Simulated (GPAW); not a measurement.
# BP (P6_3mc): the P K absorption edge, part 2 of 4

Aim: the dependence of the P K near-edge features of BP (P6_3mc) on volume.

GPAW 26.7.0; X-ray absorption from dipole matrix elements to empty bands, plane-wave PAW LDA.

So far. Step 2 (Ground state of the crystal): The mesh shows a gap of 0.91 eV, so the hole is first treated in a charged cell, without the excited electron.

## (4) Spectrum with FCH, P atom 1

The holes are 5.5 Å apart. In GPAW the data set carries the hole's charge, so charge=0 means a charged cell and charge=-1 a neutral one. The excited electron is left out and a uniform background balances the charge. After the field has converged, empty bands are computed with the density fixed and the dipole matrix elements are summed.

The absorber has 3 B at 1.96 Å and 1 B at 1.98 Å (tetrahedral, site symmetry 3m).

xas.py

```python
import numpy as np
from ase import Atoms
from ase.parallel import parprint, paropen
from gpaw import GPAW, PW, FermiDirac, Mixer, MixerDif, setup_paths
from gpaw.test import gen
setup_paths.insert(0, '.')
gen('P', name='fch1s', xcname='LDA', corehole=(1, 0, 1), write_xml=True)
from gpaw.mpi import world
world.barrier()

atoms = Atoms('P6B6',
    cell=[[4.78247345, 2.76116234, 0],
     [4.78247345, -2.76116234, 0],
     [-3.18831564, 0, -5.29007353]],
    scaled_positions=[[0.20846911, 0.54180245, 0.62540734],
     [0.54180245, 0.87513578, 0.62540734],
     [0.87513578, 0.20846911, 0.62540734],
     [0.04180245, 0.70846911, 0.12540734],
     [0.37513578, 0.04180245, 0.12540734],
     [0.70846911, 0.37513578, 0.12540734],
     [0.33319755, 0.66653089, 0.99959266],
     [0.66653089, 0.99986422, 0.99959266],
     [0.99986422, 0.33319755, 0.99959266],
     [0.16653089, 0.83319755, 0.49959266],
     [0.49986422, 0.16653089, 0.49959266],
     [0.83319755, 0.49986422, 0.49959266]],
    pbc=True)
atoms.calc = calc = GPAW(legacy_gpaw=True, mode=PW(430, force_complex_dtype=True), xc='LDA', setups={0: 'fch1s'},
    kpts={'size': (4, 4, 4), 'gamma': True}, occupations=FermiDirac(0.02),
    charge=0, mixer=Mixer(0.1, 5, 50), maxiter=150,
    convergence={'density': 0.0001, 'eigenstates': 1e-6}, txt='scf.txt')
energy = atoms.get_potential_energy() + calc.get_reference_energy()
ef = calc.get_fermi_level()
out = dict(energy=energy, fermi=ef, forces=atoms.get_forces().tolist())
parprint(f'all-electron energy {energy:.4f} eV, Fermi level {ef:.4f} eV')
ev = np.array([[calc.get_eigenvalues(k, s) for k in range(len(calc.get_ibz_k_points()))] for s in range(calc.get_number_of_spins())])
out['homo'], out['lumo'], out['counts'] = ev[ev < ef].max(), ev[ev > ef].min(), sorted(set((ev < ef).sum((0, 2)).tolist()))
out['filled'] = (ev[:, 0] < ef).sum(1).tolist()

from ase.units import Ha
from gpaw.xas import dipole_matrix_elements
nb = int(calc.get_number_of_electrons() / 2) + 86
top, nb = nb, nb + 8 + nb // 12
nscf = calc.fixed_density(kpts={'size': (5, 5, 5), 'gamma': True}, nbands=nb,
    convergence={'bands': top, 'eigenstates': 5e-3}, maxiter=60, txt='nscf.txt')
cell = atoms.cell.array
ops = [cell.T @ U.T @ np.linalg.inv(cell.T) for U in nscf.wfs.kd.symmetry.op_scc]
filled = [24]  # bands filled in the ground state, by spin
E = np.arange(-6, 34, 0.1)
fwhm = np.interp(E, [4, 25], [0.9, 3.5])
Y, X, zero, highest = 0, 0, 1e9, 1e9
for spin in range(nscf.get_number_of_spins()):
    wfs = nscf.wfs
    mine = wfs.bd.get_slice()  # this rank's bands
    A = dipole_matrix_elements(wfs.setups[0])
    eps = np.zeros((wfs.kd.nibzkpts, nb))
    d = np.zeros((3, A.shape[1], wfs.kd.nibzkpts, nb), complex)
    for kpt in wfs.kpt_u:
        if kpt.s == spin and 0 in kpt.P_ani:
            eps[kpt.k, mine] = kpt.eps_n * Ha
            d[:, :, kpt.k, mine] = (kpt.weight * wfs.nspins / 2) ** 0.5 * np.inner(A, kpt.P_ani[0])
    world.sum(eps)
    world.sum(d)
    T = np.einsum('amkn,bmkn->abkn', d, d.conj()).real
    T = sum(np.einsum('ai,ijkn,bj->abkn', R, T, R) for R in ops) / len(ops)
    empty = np.ones_like(eps, bool) & (np.arange(nb) >= filled[spin])
    zero, highest = min(zero, eps[empty].min()), min(highest, eps[:, top - 1].min())
    lines = [(eps, T, empty)] if spin == 0 else lines + [(eps, T, empty)]
for eps, T, empty in lines:
    f = np.einsum('aakn->akn', T).reshape(3, -1)
    x = eps.ravel() - zero
    w = np.interp(x, E, fwhm) / 2.35482
    g = np.exp(-0.5 * ((E[:, None] - x) / w) ** 2) / (w * (2 * np.pi) ** 0.5)
    Y = Y + (f * empty.ravel()) @ g.T
    X = X + (f * ~empty.ravel()) @ g.T
out.update(E=E.round(2).tolist(), xas=Y.tolist(), xes=X.tolist(), zero=zero, valid=highest - zero, nk=len(eps), nb=nb)
for i in range(0, len(E), 10):
    parprint(f'{E[i]:7.2f}', *(f'{v:10.3e}' for v in Y[:, i]))
import json
with paropen('out.json', 'w') as f:
    json.dump(out, f)
```

Started as:

```bash
$ OMP_NUM_THREADS=1 mpirun -n 4 gpaw python xas.py
```

Numbers of over 12 decimals in the logs are rounded to 6 here.

The log of the run:

```text
Input parameters:
  convergence: {density: 0.0001,
                eigenstates: 1e-06}
  kpts: {gamma: True,
         size: (4, 4, 4)}
  maxiter: 150
  mixer: {backend: pulay,
          beta: 0.1,
          method: separate,
          nmaxold: 5,
          weight: 50}
  mode: {ecut: 430.0,
         force_complex_dtype: True,
         name: pw}
  occupations: {fixmagmom: False,
                name: fermi-dirac,
                width: 0.02}
  setups: {0: fch1s}

Initialize ...

[... PAW data sets ...]

Reference energy: -57453.759399  # eV

Spin-paired calculation

[... convergence settings ...]
Symmetries present (total): 1
  [... symmetry matrices ...]

64 k-points: 4 x 4 x 4 Monkhorst-Pack grid + [1/8,1/8,1/8]
36 k-points in the irreducible part of the Brillouin zone
       k-points in crystal coordinates                weights
   0:     0.00000000    0.00000000    0.00000000          1/64
   1:     0.00000000    0.00000000    0.25000000          2/64
   2:     0.00000000    0.00000000    0.50000000          1/64
   3:     0.00000000    0.25000000   -0.25000000          2/64
   4:     0.00000000    0.25000000    0.00000000          2/64
   5:     0.00000000    0.25000000    0.25000000          2/64
   6:     0.00000000    0.25000000    0.50000000          2/64
   7:     0.00000000    0.50000000    0.00000000          1/64
   8:     0.00000000    0.50000000    0.25000000          2/64
   9:     0.00000000    0.50000000    0.50000000          1/64
          ...
  35:     0.50000000    0.50000000    0.50000000          1/64

Wave functions: Plane wave expansion
  Cutoff energy: 430.000 eV
  Number of coefficients (min, max): 2808, 2850
  Pulay-stress correction: 0.000000 eV/Ang^3 (de/decut=0.000000)
  Using FFTW library
  Wavefunction extrapolation:
    Improved wavefunction reuse through dual PAW basis

Occupation numbers: Fermi-Dirac:
  width: 0.0200  # eV

Eigensolver
   Davidson(niter=2)

Densities:
  Coarse grid: 27*27*30 grid
  Fine grid: 54*54*60 grid
  Total Charge: 1.000000

Density mixing:
  Method: separate
  Backend: pulay
  Linear mixing parameter: 0.1
  old densities: 5
  Width of damping distribution: 1.1
  Damping of long wavelength oscillations: 50

[... Hamiltonian set-up ...]
Number of atoms: 12
Number of atomic orbitals: 48
Number of bands in calculation: 33
Number of valence electrons: 48
Bands to converge: occupied

... initialized

Initializing position-dependent things.

Density initialized from atomic densities
Creating initial wave functions:
  33 bands from LCAO basis set

         P       P

           P
         B    P  B

        P  B    P
              B

        B       B

Atomic positions and initial magnetic moments

Positions:
   0 P      1.594158   -0.920387   -3.308451    ( 0.0000,  0.0000,  0.0000)
   1 P      4.782473   -0.920387   -3.308451    ( 0.0000,  0.0000,  0.0000)
   2 P      3.188316    1.840775   -3.308451    ( 0.0000,  0.0000,  0.0000)
   3 P      3.188316   -1.840775   -0.663414    ( 0.0000,  0.0000,  0.0000)
   4 P      1.594158    0.920387   -0.663414    ( 0.0000,  0.0000,  0.0000)
   5 P      4.782473    0.920387   -0.663414    ( 0.0000,  0.0000,  0.0000)
   6 B      1.594158   -0.920387   -5.287919    ( 0.0000,  0.0000,  0.0000)
   7 B      4.782473   -0.920387   -5.287919    ( 0.0000,  0.0000,  0.0000)
   8 B      3.188316    1.840775   -5.287919    ( 0.0000,  0.0000,  0.0000)
   9 B      3.188316   -1.840775   -2.642882    ( 0.0000,  0.0000,  0.0000)
  10 B      1.594158    0.920387   -2.642882    ( 0.0000,  0.0000,  0.0000)
  11 B      4.782473    0.920387   -2.642882    ( 0.0000,  0.0000,  0.0000)

Unit cell:
           periodic     x           y           z      points  spacing
  1. axis:    yes    4.782473    2.761162    0.000000    27     0.1696
  2. axis:    yes    4.782473   -2.761162    0.000000    27     0.1696
  3. axis:    yes   -3.188316    0.000000   -5.290074    30     0.1763

  Lengths:   5.522325   5.522325   6.176588
  Angles:  116.553730 116.553730  60.000000

Effective grid spacing dv^(1/3) = 0.1856

iter:   1  -109.003165
iter:   2  -107.520910   -1.46  -0.72
iter:   3  -105.002648   -0.60  -0.78
iter:   4  -104.824627   -1.57  -1.26
iter:   5  -104.640441   -2.27  -1.22
iter:   6  -104.826633   -1.54  -1.67
iter:   7  -104.602918   -1.79  -1.46
iter:   8  -104.644401   -2.27  -2.07
iter:   9  -104.584802   -2.57  -1.77
iter:  10  -104.584882   -4.14  -2.98
iter:  11  -104.585324c  -4.22  -3.03
iter:  12  -104.584750c  -4.25  -2.76
iter:  13  -104.584679c  -5.95  -3.22
iter:  14  -104.584679c  -6.00c -3.67
iter:  15  -104.584712c  -5.39  -3.69
iter:  16  -104.584672c  -5.79  -3.35
iter:  17  -104.584673c  -7.82c -4.33c

Converged after 17 iterations.

Dipole moment: (3.610404, -0.050793, 11.783926) |e|*Ang

Energy contributions relative to reference atoms: (reference = -57453.759399)

Kinetic:        +57.666644
Potential:      -70.241548
External:        +0.000000
XC:             -91.770647
Entropy (-ST):   -0.000000
Local:           -0.239122
SIC:             +0.000000
--------------------------
Free energy:   -104.584673
Extrapolated:  -104.584673

Showing only first 2 kpts
 Kpt  Band  Eigenvalues  Occupancy
  0    22      8.19289    2.00000
  0    23      8.19289    2.00000
  0    24     10.63946    0.00000
  0    25     10.63946    0.00000

  1    22      7.77450    2.00000
  1    23      7.78149    2.00000
  1    24      9.43922    0.00000
[...]
Fermi level: 8.71124

Gap: 1.178 eV
Transition (v -> c):
  (s=0, k=0, n=23, [0.00, 0.00, 0.00]) -> (s=0, k=33, n=24, [0.50, 0.50, 0.00])
Direct/indirect transitions are different
Direct gap: 1.658 eV
Transition at: (s=0, k=1, n=23, [0.00, 0.00, 0.25])

Forces in eV/Ang:
  0 P     0.00000    0.00000   -0.04023
  1 P    -0.00000   -0.00000   -0.61782
  2 P    -0.00000    0.00000   -0.50127
  3 P    -0.23265   -0.05929    0.34874
  4 P     0.16767   -0.17183    0.34874
  5 P     0.06498    0.23112    0.34874
  6 B    -0.00000    0.00000   -0.36483
  7 B     0.00000    0.00000   -0.22504
  8 B    -0.00000    0.00000   -0.14115
  9 B     0.01770    0.09350    0.28069
 10 B    -0.08983   -0.03142    0.28068
 11 B     0.07213   -0.06208    0.28069
Scalar-relativistic atomic LDA calculation for P (Phosphorus, Z=15)
Core hole in 1s state (1s occupation: 1.0)
450 radial gridpoints.
|------------------------------------------------|
|------------------------------------------------|
[... the atom generator's iteration count ...]

Energy contributions:
-------------------------
Kinetic:     +261.768075
XC:           -17.966184
Potential:   -505.274962
-------------------------
Total:       -261.473071

state      eigenvalue         ekin         rmax
-----------------------------------------------
1s^1.0 :   -82.316117   109.824186        0.067
2s^2.0 :    -7.841975    17.549438        0.402
2p^6.0 :    -6.203561    17.373857        0.327
3s^2.0 :    -0.984498     2.880452        1.418
3p^3.0 :    -0.625684     2.280322        1.541
-----------------------------------------------
(units: Bohr and Hartree)

Generating PAW setup
Kinetic energy of the core from tauc = 249.749155
Cutoffs:
rc(s)=1.800
rc(p)=1.800
rc(d)=1.800
rc(vbar)=1.620
rc(comp)=1.800
rc(nct)=1.800

Kinetic energy of the core states: 249.166204
Charge: 1.0
Core electrons: 9.0
Valence electrons: 5.0
Pseudo-core charge: 0.082129
Shape function alpha=3.086
Pseudo-electron charge 5.474914
state    eigenvalue         norm
--------------------------------
3s(2) :    -0.984498     1.193424
*s    :     0.015502
3p(3) :    -0.625684     1.001979
*p    :     0.374316
*d    :     0.000000
--------------------------------

Diagonalizing with gridspacing h=0.050

state   all-electron     PAW
-------------------------------
3s:      -0.984498    -0.984928
3p:      -0.625684    -0.626173
*d:                   -0.152187
*f:                   -0.017358
-------------------------------
all-electron energy -57558.3441 eV, Fermi level 8.7112 eV
[...]
31.00  2.176e-06  2.173e-06  1.825e-06
  32.00  1.963e-06  1.959e-06  1.810e-06
  33.00  1.705e-06  1.703e-06  1.647e-06
```

Wall time 80 s (4 MPI ranks of Intel Xeon Platinum 8488C (Sapphire Rapids), shared host); peak memory 0.42 GiB.

The P K spectrum, P atom 1, full core hole (charged cell) (energy from the lowest empty level; intensity scaled to a mean of 1 over the first 20 eV; polarised curves are means over the symmetry-equivalent atoms):

| E (eV) | isotropic | ε ⊥ c | ε ∥ c |
| --- | --- | --- | --- |
| -2.0 | 0.00 | 0.00 | 0.00 |
| -1.0 | 0.00 | 0.00 | 0.00 |
| 0.0 | 0.13 | 0.14 | 0.11 |
| 1.0 | 1.03 | 1.08 | 0.92 |
| 2.0 | 1.61 | 1.36 | 2.11 |
| 3.0 | 1.57 | 1.52 | 1.67 |
| 4.0 | 1.48 | 1.75 | 0.95 |
| 5.0 | 1.07 | 1.18 | 0.86 |
| 6.0 | 0.88 | 0.80 | 1.04 |
| 7.0 | 1.01 | 0.99 | 1.05 |
| 8.0 | 0.92 | 0.91 | 0.94 |
| 9.0 | 0.88 | 0.86 | 0.91 |
| 10.0 | 0.80 | 0.74 | 0.92 |
| 11.0 | 0.76 | 0.70 | 0.87 |
| 12.0 | 0.83 | 0.81 | 0.86 |
| 13.0 | 0.90 | 0.87 | 0.95 |
| 14.0 | 1.06 | 1.07 | 1.04 |
| 15.0 | 1.25 | 1.34 | 1.07 |
| 16.0 | 1.21 | 1.29 | 1.06 |
| 17.0 | 1.01 | 1.02 | 0.98 |
| 18.0 | 0.74 | 0.72 | 0.78 |
| 19.0 | 0.60 | 0.59 | 0.61 |
| 20.0 | 0.55 | 0.55 | 0.54 |
| 21.0 | 0.53 | 0.52 | 0.53 |
| 22.0 | 0.51 | 0.49 | 0.54 |
| 23.0 | 0.49 | 0.47 | 0.53 |
| 24.0 | 0.47 | 0.45 | 0.51 |
| 25.0 | 0.47 | 0.46 | 0.48 |

Main maxima below 24 eV (height): 2.0 eV (1.61), 3.6 eV (1.66), 7.0 eV (1.01) and 15.3 eV (1.26). A K edge sees empty p states on the absorber.

The hole costs E(hole) − E(ground) = 2138.93 eV, and the lowest empty level of the hole cell on the spectrum's mesh lies at 9.39 eV, which puts the zero at 2148.32 eV. One term is added: -15.84 eV, since the hole is spin-paired here and a spin-polarised one costs that much less in the free atom (computed apart). The photon energy is then 2132.48 eV. The functional and the charged cell's background leave an error in such absolute values: in the free atom LDA prices this hole 8.5 eV below PBE (computed apart), and PBE is itself good to a few eV.

## (5) Reference energy of the supercell

The cell changes for the next run, so it gets a reference energy of its own.

The cell differs from the one that the last finished run ended in (a 5.522 → 5.410 Å, b 5.522 → 5.410 Å, c 6.177 → 6.050 Å).

scf.py

```python
import numpy as np
from ase import Atoms
from ase.parallel import parprint, paropen
from gpaw import GPAW, PW, FermiDirac, Mixer, MixerDif, setup_paths
from gpaw.test import gen
setup_paths.insert(0, '.')
gen('P', name='nch1s', xcname='LDA', corehole=(1, 0, 0), write_xml=True)
from gpaw.mpi import world
world.barrier()

atoms = Atoms('P6B6',
    cell=[[4.68484456, 2.70479627, 0],
     [4.68484456, -2.70479627, 0],
     [-3.12322971, 0, -5.18208254]],
    scaled_positions=[[0.20846911, 0.54180245, 0.62540734],
     [0.54180245, 0.87513578, 0.62540734],
     [0.87513578, 0.20846911, 0.62540734],
     [0.04180245, 0.70846911, 0.12540734],
     [0.37513578, 0.04180245, 0.12540734],
     [0.70846911, 0.37513578, 0.12540734],
     [0.33319755, 0.66653089, 0.99959266],
     [0.66653089, 0.99986422, 0.99959266],
     [0.99986422, 0.33319755, 0.99959266],
     [0.16653089, 0.83319755, 0.49959266],
     [0.49986422, 0.16653089, 0.49959266],
     [0.83319755, 0.49986422, 0.49959266]],
    pbc=True)
atoms.calc = calc = GPAW(legacy_gpaw=True, mode=PW(430, force_complex_dtype=True), xc='LDA', setups={0: 'nch1s'},
    kpts={'size': (4, 4, 4), 'gamma': True}, occupations=FermiDirac(0.02),
    charge=0, mixer=Mixer(0.1, 5, 50), maxiter=150,
    convergence={'density': 0.0001, 'eigenstates': 1e-6}, txt='scf.txt')
energy = atoms.get_potential_energy() + calc.get_reference_energy()
ef = calc.get_fermi_level()
out = dict(energy=energy, fermi=ef, forces=atoms.get_forces().tolist())
parprint(f'all-electron energy {energy:.4f} eV, Fermi level {ef:.4f} eV')
ev = np.array([[calc.get_eigenvalues(k, s) for k in range(len(calc.get_ibz_k_points()))] for s in range(calc.get_number_of_spins())])
out['homo'], out['lumo'], out['counts'] = ev[ev < ef].max(), ev[ev > ef].min(), sorted(set((ev < ef).sum((0, 2)).tolist()))
out['filled'] = (ev[:, 0] < ef).sum(1).tolist()
import json
with paropen('out.json', 'w') as f:
    json.dump(out, f)
```

Started as:

```bash
$ OMP_NUM_THREADS=1 mpirun -n 4 gpaw python scf.py
```

The log of the run:

```text
Input parameters:
  convergence: {density: 0.0001,
                eigenstates: 1e-06}
  kpts: {gamma: True,
         size: (4, 4, 4)}
  maxiter: 150
  mixer: {backend: pulay,
          beta: 0.1,
          method: separate,
          nmaxold: 5,
          weight: 50}
  mode: {ecut: 430.0,
         force_complex_dtype: True,
         name: pw}
  occupations: {fixmagmom: False,
                name: fermi-dirac,
[...]
--------------------------------
3s(2) :    -0.515028     1.126397
*s    :     0.484972
3p(3) :    -0.205646     1.006802
*p    :     0.794354
*d    :     0.000000
--------------------------------

Diagonalizing with gridspacing h=0.050

state   all-electron     PAW
-------------------------------
3s:      -0.515028    -0.515337
3p:      -0.205646    -0.205904
*d:                    0.038554
*f:                    0.072541
-------------------------------
all-electron energy -59697.2154 eV, Fermi level 9.5722 eV
[key lines of the parts left out:]
Converged after 14 iterations.
Dipole moment: (4.009511, -0.000001, 12.042886) |e|*Ang
Free energy:    -85.894833
Fermi level: 9.57223
```

The job ended after 19 s (4 MPI ranks; peak memory 0.24 GiB).

Reference energy: -59697.215 eV with the cores included.

## (6) Spectrum with FCH, P atom 1

Shorter bonds are expected to push antibonding states and scattering resonances up, and longer ones down; the cell is scaled to test that.

Changed against the first core-hole run: volume scale from 1 to 0.94.

Changes to xas.py since step 4:

```diff
@@ -11,5 +11,5 @@
 atoms = Atoms('P6B6',
-    cell=[[4.78247345, 2.76116234, 0],
-     [4.78247345, -2.76116234, 0],
-     [-3.18831564, 0, -5.29007353]],
+    cell=[[4.68484456, 2.70479627, 0],
+     [4.68484456, -2.70479627, 0],
+     [-3.12322971, 0, -5.18208254]],
     scaled_positions=[[0.20846911, 0.54180245, 0.62540734],
@@ -41,3 +41,3 @@
 from gpaw.xas import dipole_matrix_elements
-nb = int(calc.get_number_of_electrons() / 2) + 86
+nb = int(calc.get_number_of_electrons() / 2) + 81
 top, nb = nb, nb + 8 + nb // 12
```

Started as:

```bash
$ OMP_NUM_THREADS=1 mpirun -n 4 gpaw python xas.py
```

The log of the run:

```text
Input parameters:
  convergence: {density: 0.0001,
                eigenstates: 1e-06}
  kpts: {gamma: True,
         size: (4, 4, 4)}
  maxiter: 150
  mixer: {backend: pulay,
          beta: 0.1,
          method: separate,
          nmaxold: 5,
          weight: 50}
  mode: {ecut: 430.0,
         force_complex_dtype: True,
         name: pw}
  occupations: {fixmagmom: False,
                name: fermi-dirac,
[...]
*p    :     0.374316
*d    :     0.000000
--------------------------------

Diagonalizing with gridspacing h=0.050

state   all-electron     PAW
-------------------------------
3s:      -0.984498    -0.984928
3p:      -0.625684    -0.626173
*d:                   -0.152187
*f:                   -0.017358
-------------------------------
all-electron energy -57559.0937 eV, Fermi level 9.5622 eV
[...]
32.00  2.077e-06  2.077e-06  1.600e-06
  33.00  1.645e-06  1.659e-06  1.428e-06
[key lines of the parts left out:]
Converged after 17 iterations.
Dipole moment: (3.951339, -0.058028, 11.882528) |e|*Ang
Free energy:   -105.334339
Fermi level: 9.56216
```

The job ended after 76 s (4 MPI ranks; peak memory 0.4 GiB).

| E (eV) | first run | this run |
| --- | --- | --- |
| -2.0 | 0.00 | 0.00 |
| -1.0 | 0.00 | 0.00 |
| 0.0 | 0.13 | 0.06 |
| 1.0 | 1.03 | 0.72 |
| 2.0 | 1.61 | 1.47 |
| 3.0 | 1.57 | 1.44 |
| 4.0 | 1.48 | 1.59 |
| 5.0 | 1.07 | 1.08 |
| 6.0 | 0.88 | 0.89 |
| 7.0 | 1.01 | 0.92 |
| 8.0 | 0.92 | 0.95 |
| 9.0 | 0.88 | 0.87 |
| 10.0 | 0.80 | 0.86 |
| 11.0 | 0.76 | 0.76 |
| 12.0 | 0.83 | 0.74 |
| 13.0 | 0.90 | 0.80 |
| 14.0 | 1.06 | 0.89 |
| 15.0 | 1.25 | 1.11 |
| 16.0 | 1.21 | 1.30 |
| 17.0 | 1.01 | 1.28 |
| 18.0 | 0.74 | 1.09 |
| 19.0 | 0.60 | 0.83 |
| 20.0 | 0.55 | 0.66 |
| 21.0 | 0.53 | 0.60 |
| 22.0 | 0.51 | 0.56 |
| 23.0 | 0.49 | 0.53 |
| 24.0 | 0.47 | 0.50 |
| 25.0 | 0.47 | 0.48 |

The scaled spectrum changes by 15 % r.m.s. A shift of +0.4 eV leaves 10 %. The highest intensity below 16 eV goes from 3.6 eV (1.66) to 4.0 eV (1.59).

The photon energy of the zero moves by -0.23 eV.

(Continued in part 3 of 4.)

[Banner, clock and machine lines of the logs are left out without a mark of their own.]

[Logs are printed without paths, hosts, clocks, repeated set-up lines and the standing remarks that a program may print on its own settings, such as how far it seeks lower states.]

[Hosts, paths, dates, database ids (printed as entryN), source tags and the programs' standing remarks are cut or masked in the printed files.]

[Lists of maxima count a maximum above −3 eV only where it reaches 4 % of the highest in the window and stands out from its surroundings by 2 % of it (1.5 % where it reaches 55 %); shoulders and weaker maxima are passed over, and of the rest the first, up to two pre-edge ones and the few strongest are named.]
